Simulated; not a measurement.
# TiB2 (P6/mmm): free strain along b against strain, fitted and tested on a withheld row

System: TiB2 (P6/mmm), 2 B and 1 Ti in the cell. From the study “TiB2 (P6/mmm) under uniaxial strain along c”.

Method: DFT PBEsol, scalar-relativistic, plane waves, PAW; PAW set soft_1. Settings shared by all rows: cutoff 420 eV. The PAW files were made for PBE; the program adapts parts of them to the functional of the run, but their partial waves stay those of PBE, an approximation that was not tested in this session. Only the zone centre was solved, so an instability at another wavevector cannot show here.

Stress is positive in compression; energies are extrapolated to zero smearing, and E0 is that at rest; the edges not held and the atoms are relaxed in each cell; all runs use 15×15×16 k points and Methfessel-Paxton smearing of 0.2 eV.

The table, with one value held back:

```csv
strain (%),free strain along b (%)
-4,0.645
-3,0.471
-2,0.307
-1,0.149
0,0.000
1,-0.143
2,-0.279
3,?
4,-0.529
```

Q: Fit the rows given and predict the free strain along b at strain = 3 %.

**Law.** A free edge answers a strain in proportion at first, so a cubic holds the ratio and its change. In symbols, y = c0 + c1 x + c2 x² + c3 x³, both in %, with free strain along b in %.

**Fit.** Least squares on 8 rows gives c0 = -5.4591e-4, c1 = -0.14615, c2 = 0.003646 and c3 = -3.6151e-5.

```csv
strain (%),computed,fit,computed − fit
-4,0.645,0.6447,0.0003
-3,0.471,0.4717,-0.0007
-2,0.307,0.3066,0.0004
-1,0.149,0.1493,-0.0003
0,0.000,-0.0005,0.0005
1,-0.143,-0.1431,0.0001
2,-0.279,-0.2786,-0.0004
4,-0.529,-0.5291,0.0001
```

At zero strain the ratio is −c1 = 0.146, the Poisson ratio for this pair of directions.

**Prediction.** At strain = 3 % the law predicts -0.4072 %. The computed value is -0.407 %, within one unit of its last digit of the prediction. The row lies between fitted rows, so this is an interpolation. The miss is of the size of the rounding of the printed values.

Measured cost of this study's runs, whether or not they are used above (PBEsol, TiB2, 3 atoms, cutoff 420 eV), all on 4 threads of Intel Xeon at 2.50GHz (Skylake/Cascade Lake), shared host:

| run | k-mesh | runs | wall time |
| --- | --- | --- | --- |
| cell relaxation | 15×15×14 | 1 | 24 s |
| cell relaxation | 15×15×16 | 9 | 15 to 36 s each |
| DFPT phonons | 15×15×16 | 9 | 46 to 75 s each |

[Logs are printed without paths, hosts, clocks, repeated set-up lines and the standing remarks that a program may print on its own settings, such as how far it seeks lower states.]

[Hosts, paths, dates, database ids (printed as entryN), source tags and the programs' standing remarks are cut or masked in the printed files.]
